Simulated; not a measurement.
## SiC (F-43m): Pt_Si, q = +1

One charge state (+1) of a substitutional impurity in SiC (F-43m), run in a cell of 54 host atoms with 1 Si taken out and 1 Pt put in.

Program: an electronic-structure code. Level of theory: plane-wave PAW DFT, r2SCAN; relaxation and single points of a defect supercell at fixed charge in a uniform background. Results are calculated unless marked as measured.

### 1. Starting point

The cell holds 54 atoms: 26 Si, 27 C and 1 Pt. Its edges and angles: a = 9.242 Å, b = 9.242 Å, c = 9.242 Å, α = 60.0°, β = 60.0°, γ = 60.0°. It derives from SiC (space group F-43m). Nearest the centre at fractional (0.333, 0.667, 0.667): Pt35 at 0.00 Å, C30 at 1.89 Å, C34 at 1.89 Å, C36 at 1.89 Å, C18 at 1.89 Å, Si25 at 3.08 Å, Si23 at 3.08 Å, Si13 at 3.08 Å. The cell carries charge +1.

The host's dielectric constants go in as inputs: 7.06 for the electrons alone, 10.43 with the ions, computed on the host (DFPT, PBEsol, on the r2SCAN cell), and a cell off the functional's own equilibrium shifts the ionic part.

The cell's shortest repeat is 9.2 Å.

Spin is on, and the cell's moment is fixed at 1 μB.

### 2. Relaxing the atoms, r2SCAN

Each atom starts 0.05 Å or so off its site in a random direction: a symmetric start keeps its symmetry, and would miss off-centre moves and Jahn–Teller distortions. Forces are taken on a 2×2×2 shifted mesh. The cell holds 1 electron fewer than the neutral one, with a uniform background that keeps it neutral on the whole. The electron count is odd, so at least one spin is unpaired; this run locks the moment at 1 μB.

Contents of qp1_M1.relax/input.yaml:

```yaml
crystal:
  lattice:
    - [0.0, 6.53488873, 6.53488873]
    - [6.53488873, 0.0, 6.53488873]
    - [6.53488873, 6.53488873, 0.0]
  atoms:
    - { symbol: Si, position: [0.0, 0.0, 0.0] }
    - { symbol: C, position: [0.08333333, 0.08333333, 0.08333333] }
    - { symbol: Si, position: [0.0, 0.0, 0.33333333] }
    - { symbol: C, position: [0.08333333, 0.08333333, 0.41666667] }
    - { symbol: Si, position: [0.0, 0.0, 0.66666667] }
    - { symbol: C, position: [0.08333333, 0.08333333, 0.75] }
    - { symbol: Si, position: [0.0, 0.33333333, 0.0] }
    - { symbol: C, position: [0.08333333, 0.41666667, 0.08333333] }
    - { symbol: Si, position: [0.0, 0.33333333, 0.33333333] }
    - { symbol: C, position: [0.08333333, 0.41666667, 0.41666667] }
    - { symbol: Si, position: [0.0, 0.33333333, 0.66666667] }
    - { symbol: C, position: [0.08333333, 0.41666667, 0.75] }
    - { symbol: Si, position: [0.0, 0.66666667, 0.0] }
    - { symbol: C, position: [0.08333333, 0.75, 0.08333333] }
    - { symbol: Si, position: [0.0, 0.66666667, 0.33333333] }
    - { symbol: C, position: [0.08333333, 0.75, 0.41666667] }
    - { symbol: Si, position: [0.0, 0.66666667, 0.66666667] }
    - { symbol: C, position: [0.08333333, 0.75, 0.75] }
    - { symbol: Si, position: [0.33333333, 0.0, 0.0] }
    - { symbol: C, position: [0.41666667, 0.08333333, 0.08333333] }
    - { symbol: Si, position: [0.33333333, 0.0, 0.33333333] }
    - { symbol: C, position: [0.41666667, 0.08333333, 0.41666667] }
    - { symbol: Si, position: [0.33333333, 0.0, 0.66666667] }
    - { symbol: C, position: [0.41666667, 0.08333333, 0.75] }
    - { symbol: Si, position: [0.33333333, 0.33333333, 0.0] }
    - { symbol: C, position: [0.41666667, 0.41666667, 0.08333333] }
    - { symbol: Si, position: [0.33333333, 0.33333333, 0.33333333] }
    - { symbol: C, position: [0.41666667, 0.41666667, 0.41666667] }
    - { symbol: Si, position: [0.33333333, 0.33333333, 0.66666667] }
    - { symbol: C, position: [0.41666667, 0.41666667, 0.75] }
    - { symbol: Si, position: [0.33333333, 0.66666667, 0.0] }
    - { symbol: C, position: [0.41666667, 0.75, 0.08333333] }
    - { symbol: Si, position: [0.33333333, 0.66666667, 0.33333333] }
    - { symbol: C, position: [0.41666667, 0.75, 0.41666667] }
    - { symbol: Pt, position: [0.33333333, 0.66666667, 0.66666667] }
    - { symbol: C, position: [0.41666667, 0.75, 0.75] }
    - { symbol: Si, position: [0.66666667, 0.0, 0.0] }
    - { symbol: C, position: [0.75, 0.08333333, 0.08333333] }
    - { symbol: Si, position: [0.66666667, 0.0, 0.33333333] }
    - { symbol: C, position: [0.75, 0.08333333, 0.41666667] }
    - { symbol: Si, position: [0.66666667, 0.0, 0.66666667] }
    - { symbol: C, position: [0.75, 0.08333333, 0.75] }
    - { symbol: Si, position: [0.66666667, 0.33333333, 0.0] }
    - { symbol: C, position: [0.75, 0.41666667, 0.08333333] }
    - { symbol: Si, position: [0.66666667, 0.33333333, 0.33333333] }
    - { symbol: C, position: [0.75, 0.41666667, 0.41666667] }
    - { symbol: Si, position: [0.66666667, 0.33333333, 0.66666667] }
    - { symbol: C, position: [0.75, 0.41666667, 0.75] }
    - { symbol: Si, position: [0.66666667, 0.66666667, 0.0] }
    - { symbol: C, position: [0.75, 0.75, 0.08333333] }
    - { symbol: Si, position: [0.66666667, 0.66666667, 0.33333333] }
    - { symbol: C, position: [0.75, 0.75, 0.41666667] }
    - { symbol: Si, position: [0.66666667, 0.66666667, 0.66666667] }
    - { symbol: C, position: [0.75, 0.75, 0.75] }
  host:
    repeats: [3, 3, 3]
    atoms:
      - { symbol: Si, position: [0.0, 0.0, 0.0] }
      - { symbol: C, position: [0.25, 0.25, 0.25] }
total_charge: 1
basis:
  ecutwfc: 500
  xc_grid: 2
hamiltonian:
  xc: r2scan
  pseudopotentials: { kind: paw, paw: { folder: soft_1 } }
kpoints:
  mp_grid: { grid: [2, 2, 2], shift: [0.5, 0.5, 0.5] }
magnetization:
  spin_polarized: true
  initial_magnetization: 1
  spin_locking: { lock_magnetization: hard }
scf:
  occupations: { method: fixed }
  max_iter: 100
output:
  forces: true
  charged_corrections:
    epsilon: 7.06
    static_epsilon: 10.43
    defect_position: [0.333333, 0.666667, 0.666667]
relax:
  f_tol: 0.02
  max_steps: 80
  random_displacement: { amplitude: 0.05, seed: 3930 }
checkpoint:
  write: "../qp1_M1.relax.run"
  compress: false
  write_wavefunctions: true
  write_every: 100000
```

Command:

```
$ dft run input.yaml --threads 4 --pin off --max-ram 7536MiB --backend cpu --events-out ev --progress --plain --runs-dir out
```

Numbers of over 12 decimals in the logs are rounded to 6 here.

What it wrote:

```text
[... repeated set-up lines and file paths are left out, and long positions are rounded to six places ...]
Warning: This run holds its total moment fixed (magnetization.spin_locking.lock_magnetization: hard) and mixes its density by anderson or broyden (scf.mixing.algorithm, typed or taken by auto). [...]
Engine: dft, aarch64-unknown-linux-gnu
Pseudopotentials: kind: paw
Pseudopotential: Si, paw, valence charge 4, recommended cutoff 500 eV (meta_gga), soft_1/Si.paw
Pseudopotential: C, paw, valence charge 4, recommended cutoff 500 eV (meta_gga), soft_1/C.paw
Pseudopotential: Pt, paw, valence charge 18, recommended cutoff 500 eV (meta_gga), soft_1/Pt.paw
Functional definition: r2SCAN
  parameter k0 = 0.174
  parameter k1 = 0.065
  parameter a1 = 4.9479
  exchange = r2scan_x(k0 = k0, k1 = k1, a1 = a1)
  correlation = r2scan_c
Crystal: 54 atoms, lattice volume = 558.142 Å³
Basis set: ecut = 500 eV, 14163 PW (Γ), exchange–correlation on 144×144×144 points (8 copies of the dense FFT grid, shifted against one another)
Bands: 169, of which v1, the nominal top of the filled ones, is band 115 counted from 1 (114 counted from 0)
Symmetry: 1 space group operations
k-points: 4 of 8 (time reversal used)
Non-local potential: Si, projectors of the file, l = 0: 2, l = 1: 2, l = 2: 1
Non-local potential: C, projectors of the file, l = 0: 2, l = 1: 2, l = 2: 1
Non-local potential: Pt, projectors of the file, l = 0: 3, l = 1: 2, l = 2: 2, l = 3: 1
PAW form: soft (Blöchl's): semilocal exchange-correlation on the pseudo side does not see the compensation charge
PAW frozen core: Si, regenerated for the run's functional (the file was generated under x = pbe(κ = 0.804, μ = 0.219515), c = pbe(β = 0.066725))
PAW frozen core: C, regenerated for the run's functional (the file was generated under x = pbe(κ = 0.804, μ = 0.219515), c = pbe(β = 0.066725))
PAW frozen core: Pt, regenerated for the run's functional (the file was generated under x = pbe(κ = 0.804, μ = 0.219515), c = pbe(β = 0.066725))
PAW one-centre angular grid: Si, 302 points (default); XC on 160 Gauss nodes
PAW one-centre angular grid: C, 302 points (default); XC on 219 of its mesh's 2255 points in the sphere
PAW one-centre angular grid: Pt, 590 points (default); XC on 160 Gauss nodes
Initial density: superposition of atomic densities (chi_scale 0.1, normalization cell)
Starting moments: Σ|m| = 1 μB on 54 of 54 sites
Initial wavefunctions: pseudopotential atomic-orbital guess
Functional: x = r2scan, c = r2scan; τ floored in thin density (d = 2e-4 eV/Å³)
SCF iter   1: F=—  HF=-36008.268173 eV  |F-HF|=—  |Δ(HF+E_count)|=         —  Δρ=7.69e-2 (↑7.50e-2 ↓7.69e-2)  dr2=1.67e2  dr2_τ=4.08e0  dr2_m=2.87e-2  M=1.000 μB ∫|m|=1.000 μB  β_m=1.20  ethr=3.10e-3  ⟨swp⟩=5.0  Hψ=4678  notcnv=0  defer=416
preconditioner: auto → Resta (q_TF=auto, 2.352 Å⁻¹)  ε∞=4.0  [insulator: Δε(μ)=0.036 eV  Ē_g=13.496 eV  n_scr=112 (ndim 8)  ℏωp=23.4 eV  f_vac=0.000  ε∞_Penn≈4.0]
spin=Collinear: Resta preconditioning applied to the charge; magnetization (m = ρ↑ − ρ↓) channel mixes plain (no charge-response kernel on spin).
SCF iter   2: F=—  HF=-35976.057075 eV  |F-HF|=—  |Δ(HF+E_count)|=    3.22e1  Δρ=4.25e-2 (↑4.25e-2 ↓4.23e-2)  dr2=4.79e1  dr2_τ=4.00e-1  dr2_m=3.51e-3  M=1.000 μB ∫|m|=1.038 μB  β_m=1.20  ethr=3.10e-3  ⟨swp⟩=3.0  Hψ=2384  notcnv=0  defer=416  κ⁻¹=1.0e0(r=1)
SCF iter   3: F=—  HF=-35967.268184 eV  |F-HF|=—  |Δ(HF+E_count)|=    8.79e0  Δρ=1.86e-2 (↑1.84e-2 ↓1.86e-2)  dr2=6.62e0  dr2_τ=4.03e-2  dr2_m=2.24e-3  M=1.000 μB ∫|m|=1.048 μB  β_m=1.20  ethr=3.10e-3  ⟨swp⟩=2.8  Hψ=2301  notcnv=0  defer=418  κ⁻¹=8.8e-2(r=2)
SCF iter   4: F=—  HF=-35967.413754 eV  |F-HF|=—  |Δ(HF+E_count)|=   1.46e-1  Δρ=1.05e-2 (↑1.05e-2 ↓1.05e-2)  dr2=1.46e0  dr2_τ=8.21e-3  dr2_m=1.86e-4  M=1.000 μB ∫|m|=1.045 μB  β_m=1.20  ethr=2.89e-3  ⟨swp⟩=3.0  Hψ=2123  notcnv=0  defer=416  κ⁻¹=8.4e-3(r=3)
SCF iter   5: F=—  HF=-35967.634006 eV  |F-HF|=—  |Δ(HF+E_count)|=   2.20e-1  Δρ=4.88e-3 (↑4.88e-3 ↓4.86e-3)  dr2=3.23e-1  dr2_τ=2.44e-3  dr2_m=4.09e-5  M=1.000 μB ∫|m|=1.044 μB  β_m=1.20  ethr=6.36e-4  ⟨swp⟩=2.0  Hψ=984  notcnv=0  defer=419  κ⁻¹=1.2e-3(r=4)
SCF iter   6: F=—  HF=-35967.681178 eV  |F-HF|=—  |Δ(HF+E_count)|=   4.72e-2  Δρ=8.20e-4 (↑7.57e-4 ↓8.20e-4)  dr2=9.06e-3  dr2_τ=1.02e-4  dr2_m=7.87e-5  M=1.000 μB ∫|m|=1.042 μB  β_m=1.20  ethr=1.41e-4  ⟨swp⟩=3.0  Hψ=1863  notcnv=0  defer=420  κ⁻¹=4.6e-5(r=5)
SCF iter   7: F=—  HF=-35967.682443 eV  |F-HF|=—  |Δ(HF+E_count)|=   1.26e-3  Δρ=5.20e-4 (↑5.20e-4 ↓5.15e-4)  dr2=3.27e-3  dr2_τ=3.16e-5  dr2_m=8.01e-6  M=1.000 μB ∫|m|=1.043 μB  β_m=1.20  ethr=3.96e-6  ⟨swp⟩=2.5  Hψ=1826  notcnv=0  defer=420  κ⁻¹=1.6e-5(r=6)
SCF iter   8: F=—  HF=-35967.683401 eV  |F-HF|=—  |Δ(HF+E_count)|=   9.57e-4  Δρ=2.33e-4 (↑2.25e-4 ↓2.33e-4)  dr2=6.00e-4  dr2_τ=6.87e-6  dr2_m=6.62e-6  M=1.000 μB ∫|m|=1.043 μB  β_m=1.20  ethr=1.43e-6  ⟨swp⟩=2.6  Hψ=1742  notcnv=0  defer=420  κ⁻¹=3.6e-6(r=7)
SCF iter   9: F=—  HF=-35967.683728 eV  |F-HF|=—  |Δ(HF+E_count)|=   3.27e-4  Δρ=7.02e-5 (↑6.86e-5 ↓7.02e-5)  dr2=8.61e-5  dr2_τ=4.87e-7  dr2_m=4.49e-7  M=1.000 μB ∫|m|=1.043 μB  β_m=1.20  ethr=2.62e-7  ⟨swp⟩=2.5  Hψ=1937  notcnv=0  defer=420  κ⁻¹=8.1e-7(r=8)
SCF iter  10: F=—  HF=-35967.683756 eV  |F-HF|=—  |Δ(HF+E_count)|=   2.83e-5  Δρ=2.51e-5 (↑2.30e-5 ↓2.51e-5)  dr2=7.95e-6  dr2_τ=1.44e-7  dr2_m=2.57e-7  M=1.000 μB ∫|m|=1.043 μB  β_m=1.20  ethr=4.37e-9  ⟨swp⟩=2.8  Hψ=4503  notcnv=0  κ⁻¹=1.7e-7(r=8)
SCF iter  11: F=-35967.683754 eV  HF=-35967.683755 eV  |F-HF|=5.23e-7  |Δ(HF+E_count)|=   1.51e-6  Δρ=1.28e-5 (↑1.28e-5 ↓1.27e-5)  dr2=2.56e-6  dr2_τ=1.84e-8  dr2_m=1.19e-8  M=1.000 μB ∫|m|=1.043 μB  ethr=3.47e-9  ⟨swp⟩=3.0  Hψ=3216  notcnv=0
SCF 1 converged in 11 iterations: F = -35967.683754 eV  dr2 = 2.56e-6
  greatest PAW one-centre occupation: 1.000 electrons in one spin orbital (limit 2), on the Pt atom at site 34 (counted from 0), in its partial waves of l = 0
relax step   1: F+E_penalty+E_count = -35967.68375441 eV  Δ(F+E_penalty+E_count) = +0.000e0 eV  max|allowed force component| = 3.673e0 eV/Å  Δτ_max = 0.0000 Å  (11 SCF iters, dr2 threshold 1.00e-5 eV, accepted)
[... the SCF cycles and remarks between the steps are left out from here to the last step ...]
relax step   2: F+E_penalty+E_count = -35970.38924066 eV  Δ(F+E_penalty+E_count) = -2.705e0 eV  max|allowed force component| = 1.260e0 eV/Å  Δτ_max = 0.1300 Å  (8 SCF iters, dr2 threshold 1.00e-4 eV, accepted)
[...]
SCF iter   4: F=—  HF=-35970.880547 eV  |F-HF|=—  |Δ(HF+E_count)|=   3.34e-5  Δρ=3.99e-5 (↑3.96e-5 ↓3.99e-5)  dr2=2.47e-5  dr2_τ=1.62e-7  dr2_m=9.08e-8  M=1.000 μB ∫|m|=1.047 μB  β_m=1.20  ethr=8.95e-8  ⟨swp⟩=2.0  Hψ=1628  notcnv=0  defer=394  κ⁻¹=4.2e-3(r=3)
SCF iter   5: F=—  HF=-35970.880301 eV  |F-HF|=—  |Δ(HF+E_count)|=   2.46e-4  Δρ=1.73e-5 (↑1.70e-5 ↓1.73e-5)  dr2=4.22e-6  dr2_τ=3.01e-8  dr2_m=2.09e-8  M=1.000 μB ∫|m|=1.047 μB  β_m=1.20  ethr=1.08e-8  ⟨swp⟩=2.0  Hψ=1670  notcnv=0  defer=389  κ⁻¹=9.4e-4(r=4)
SCF iter   6: F=—  HF=-35970.880302 eV  |F-HF|=—  |Δ(HF+E_count)|=   1.00e-6  Δρ=7.47e-6 (↑7.13e-6 ↓7.47e-6)  dr2=7.92e-7  dr2_τ=6.36e-9  dr2_m=8.81e-9  M=1.000 μB ∫|m|=1.047 μB  β_m=1.20  ethr=1.84e-9  ⟨swp⟩=2.4  Hψ=1807  notcnv=0  defer=389  κ⁻¹=1.8e-4(r=5)
SCF iter   7: F=—  HF=-35970.880302 eV  |F-HF|=—  |Δ(HF+E_count)|=   2.34e-7  Δρ=3.05e-6 (↑3.05e-6 ↓2.88e-6)  dr2=1.41e-7  dr2_τ=1.11e-9  dr2_m=1.39e-9  M=1.000 μB ∫|m|=1.047 μB  β_m=1.20  ethr=3.46e-10  ⟨swp⟩=2.0  Hψ=1634  notcnv=0  defer=389  κ⁻¹=3.2e-5(r=6)
SCF iter   8: F=—  HF=-35970.880302 eV  |F-HF|=—  |Δ(HF+E_count)|=   4.89e-8  Δρ=1.43e-6 (↑1.35e-6 ↓1.43e-6)  dr2=2.85e-8  dr2_τ=2.97e-10  dr2_m=3.60e-10  M=1.000 μB ∫|m|=1.047 μB  β_m=1.20  ethr=4.37e-11  ⟨swp⟩=4.0  Hψ=3771  notcnv=0  κ⁻¹=8.9e-6(r=7)
SCF iter   9: F=-35970.880302 eV  HF=-35970.880302 eV  |F-HF|=2.37e-9  |Δ(HF+E_count)|=   1.30e-8  Δρ=6.58e-7 (↑6.58e-7 ↓6.33e-7)  dr2=5.97e-9  dr2_τ=5.71e-11  dr2_m=7.06e-11  M=1.000 μB ∫|m|=1.047 μB  ethr=1.24e-11  ⟨swp⟩=3.0  Hψ=2860  notcnv=0
SCF 5 converged in 9 iterations: F = -35970.880302 eV  dr2 = 5.97e-9
relax step   5: F+E_penalty+E_count = -35970.88030211 eV  Δ(F+E_penalty+E_count) = -1.452e-3 eV  max|allowed force component| = 1.739e-2 eV/Å  Δτ_max = 0.0053 Å  (9 SCF iters, accepted)
NSCF: frozen V_eff on 4 k-points
the band table was solved once a step of the walk had ended and its energy, with any forces and stress, was formed, with the checks that follow a solve (7833 applications of the Hamiltonian). They found nothing against the state; [...]
iter 1 solved again at ethr=2.60e-12 eV; its pass at ethr=3.10e-3 eV (dr2=5.95e-9 eV) is discarded
SCF iter   1: F=—  HF=-35970.880302 eV  |F-HF|=—  |Δ(HF+E_count)|=         —  Δρ=6.57e-7 (↑6.57e-7 ↓6.33e-7)  dr2=5.94e-9  dr2_τ=5.72e-11  dr2_m=7.02e-11  M=1.000 μB ∫|m|=1.047 μB  β_m=1.20  ethr=2.60e-12  ⟨swp⟩=2.1  Hψ=4682  notcnv=0
SCF iter   2: F=-35970.880302 eV  HF=-35970.880302 eV  |F-HF|=1.76e-9  |Δ(HF+E_count)|=   1.52e-9  Δρ=4.72e-7 (↑4.72e-7 ↓4.69e-7)  dr2=3.09e-9  dr2_τ=2.62e-11  dr2_m=6.95e-12  M=1.000 μB ∫|m|=1.047 μB  ethr=2.59e-12  ⟨swp⟩=2.0  Hψ=2300  notcnv=0
SCF 6 converged in 2 iterations: F = -35970.880302 eV  dr2 = 3.09e-9
NSCF: frozen V_eff on 4 k-points
the band table was solved once a step of the walk had ended and its energy, with any forces and stress, was formed, with the checks that follow a solve (4976 applications of the Hamiltonian). They found nothing against the state; [...]
SCF converged after 2 iterations
Stability not checked: this state was not tested for a lower state beside it, because the mixer in use, unlike msr1, does not test its closes by its own steps (another_mixer; see scf.mixing.algorithm and scf.lower_state_search)
Magnetization: 1.0000 μB (115.0000 up, 114.0000 down)
Absolute magnetization: 1.0486 μB (∫|ρ↑−ρ↓|, with the PAW one-centre terms)
Spin contamination: 0.0040 ħ² per cell (⟨S²⟩ above its minimum at these occupations)
Per-site moments (μB) at R_I (Å): [(0.000191849, 0.777067), (0.00048862, 0.775250), (0.000222401, 0.777254), [... 51 left out ...]
Free energy (F): -35970.880302 eV
Harris-Foulkes:  -35970.880302 eV  (|F-HF|=1.76e-9)
Internal energy: -35970.880302 eV  (E = F + TS)
E sigma→0 (E₀):  -35970.880302 eV
Fermi energy:    10.821387 (↑ 10.873176, ↓ 9.521440) eV
--- Per-component energies (eV) ---
  E_band       = 343.699594
  E_kinetic    = 4149.550863
  E_local      = -5761.271203  (includes V_loc(G=0)·N_el)
  E_nonlocal   = 1373.184490
  E_hartree    = 2207.357804
  E_xc         = -2895.194721
  E_vxc        = -3413.859474  (∫ρ·V_xc dr)
  E_paw        = -25729.276694  (= ΣΔE_a)
  E_vpaw       = -583.514867  (= ΣTr[D̂ρ^β])
  E_aug_tail   = 0.001167  (compensation charges beyond the density's cutoff)
  E_vtau       = 164.893026  (kinetic-family band-sum trace: ∫τ·v_τ [+ j·A + Jᵃ·Aᵃ] dr)
  E_ewald      = -9312.344235
  E_core_change = -2.887772  (= ΣΔE_core)
  E_smearing   = -0.000000  (= −TS)
  E_closure    = 0.000000  (closes the sum)
  E_deformation_potential = 18.410041  (in the stress; not in F)
  Σ components = -35970.880302   (vs F -35970.880302, Δ=0.00e0)
--- Forces (eV/Å), atoms counted from 1 ---
  atom   1  Si    -0.00081121     0.00220198     0.00308071
  atom   2  C      0.00319789     0.00001320    -0.00024351
  [... 2 atoms left out ...]
  atom   5  Si    -0.00921357     0.00332194    -0.00171807
  [... 7 atoms left out ...]
  atom  13  Si    -0.00754993     0.00248929    -0.00158086
  [... 4 atoms left out ...]
  atom  18  C      0.01093937    -0.01198140    -0.01633183
  [... 4 atoms left out ...]
  atom  23  Si    -0.00137294     0.00205099    -0.00487540
  [... 6 atoms left out ...]
  atom  30  C     -0.01147545     0.00723368    -0.01740382
  atom  31  Si    -0.00666897    -0.00154456    -0.00334565
  [... 2 atoms left out ...]
  atom  34  C     -0.01021080    -0.00584172     0.01262213
  atom  35  Pt    -0.00403578    -0.00100904     0.00915821
  atom  36  C      0.00285690     0.00352013     0.00929285
  [... 16 atoms left out ...]
  atom  53  Si     0.00468031    -0.00044439    -0.00026228
  [... 1 atom left out ...]
  max |Σ_I F_I| component: 6.13e-3 eV/Å
--- Charged-cell corrections in eV (Makov–Payne, q = +1.000 e, ε = 10.430) ---
  F (periodic)     = -35970.880302  (uncorrected; the corrections below are reported, never added to it)
  E_corr1          = +0.242156  (monopole, q²α_M/2εL)
  F Makov-Payne    = -35970.638146  (F + E_corr1; no measured alignment; for a localised charge, not one spread in a band: unchecked)
  no potential alignment in this run, which stands beside a crystal: run the host's input off dft write-host-input, and read the two finished runs by dft place-levels (neither reads a slab, a wire or a sheet, whose cell leaves a vacuum)
--- Band table (eV; the first three rows and the last of 8) ---
  k-point 0 ↑: bands = ["-91.5794", "-45.1722", "-45.1632", "-45.1614", [... 161 left out ...] "18.5287", "18.7235", "18.7354", "18.7737"]
  k-point 1 ↑: bands = ["-91.5794", "-45.1722", "-45.1632", "-45.1614", [... 161 left out ...] "18.4016", "18.4278", "18.4898", "18.5849"]
  [... further k-points left out ...]
--- Relaxed structure (5 steps of the walk, 4 accepted, 0 SCFs on fresh bases) ---
  F+E_penalty+E_count = -35970.88030211 eV   max|allowed force component| = 1.739e-2 eV/Å
  atoms:
    - { symbol: Si, position: [7.996551495719167e-5, 4.122502274611777e-5, -0.000282] }
    - { symbol: C, position: [0.083754, 0.083123, 0.082728] }
    [... 2 atoms left out ...]
    - { symbol: Si, position: [-0.001056, 0.004641, 0.664377] }
    [... 7 atoms left out ...]
    - { symbol: Si, position: [-0.001062, 0.664839, 0.004164] }
    [... 4 atoms left out ...]
    - { symbol: C, position: [0.065406, 0.756209, 0.755710] }
    [... 4 atoms left out ...]
    - { symbol: Si, position: [0.331970, 0.004538, 0.664322] }
    [... 6 atoms left out ...]
    - { symbol: C, position: [0.423498, 0.398117, 0.755739] }
    - { symbol: Si, position: [0.331957, 0.664655, 0.004269] }
    [... 2 atoms left out ...]
    - { symbol: C, position: [0.423361, 0.756088, 0.397815] }
    - { symbol: Pt, position: [0.333527, 0.666268, 0.666065] }
    - { symbol: C, position: [0.422950, 0.755636, 0.755424] }
    [... 16 atoms left out ...]
    - { symbol: Si, position: [0.671845, 0.664594, 0.664309] }
    [... 1 atom left out ...]
```

Wall time 4.9 min (4 threads of Arm Neoverse V2, shared host); peak memory 3.4 GiB; 19 min of CPU time.

Step by step:

```
step  energy less that of the first step (eV)  largest force component (eV/Å)
   1                                   0.0000                          3.6726
   2                                  -2.7055                          1.2604
   3                                  -3.1951                          0.0903
   4                                  -3.1938                          0.1198
   5                                  -3.1965                          0.0174
```

Relaxation step 4 was tried and not accepted.

The atoms that moved most (Å, from the sites as typed, ahead of the random displacement, the mean shift of all atoms taken out):

```
atom      dx      dy      dz  length
 C18   0.083  -0.079  -0.078   0.138
 C30  -0.078   0.083  -0.078   0.138
 C34  -0.078  -0.078   0.082   0.138
 C36   0.078   0.078   0.077   0.134
 Si5   0.021  -0.021   0.022   0.037
Si31   0.020   0.020  -0.023   0.037
Si17  -0.022  -0.021  -0.020   0.037
Si29  -0.021  -0.022  -0.021   0.036
```

The largest force component ends at 0.0174 eV/Å, within the tolerance of 0.02 eV/Å. The energy fell by 3.20 eV, counted from the randomly displaced start.

Neighbours of Pt35 at the end:

```
atom  distance (Å)
 C18         2.023
 C36         2.023
 C30         2.023
 C34         2.024
Si17         3.107
Si29         3.107
Si33         3.108
Si13         3.108
Si25         3.109
 Si5         3.110
Si21         3.110
Si47         3.110
Si51         3.110
Si53         3.111
Si31         3.111
Si23         3.111
```

[end of part 1 of 2]

[Logs are printed without paths, hosts, clocks, repeated set-up lines and the standing remarks that a program may print on its own settings, such as how far it seeks lower states.]

[Hosts, paths, dates, database ids (printed as entryN), source tags and the programs' standing remarks are cut or masked in the printed files.]

[A defect's name tells the site on which it was built; relaxed atoms can leave that site.]

[For some hosts the program warned that the k-mesh of the response run may be too coarse for force constants and the static dielectric constant; such warnings are not shown here.]
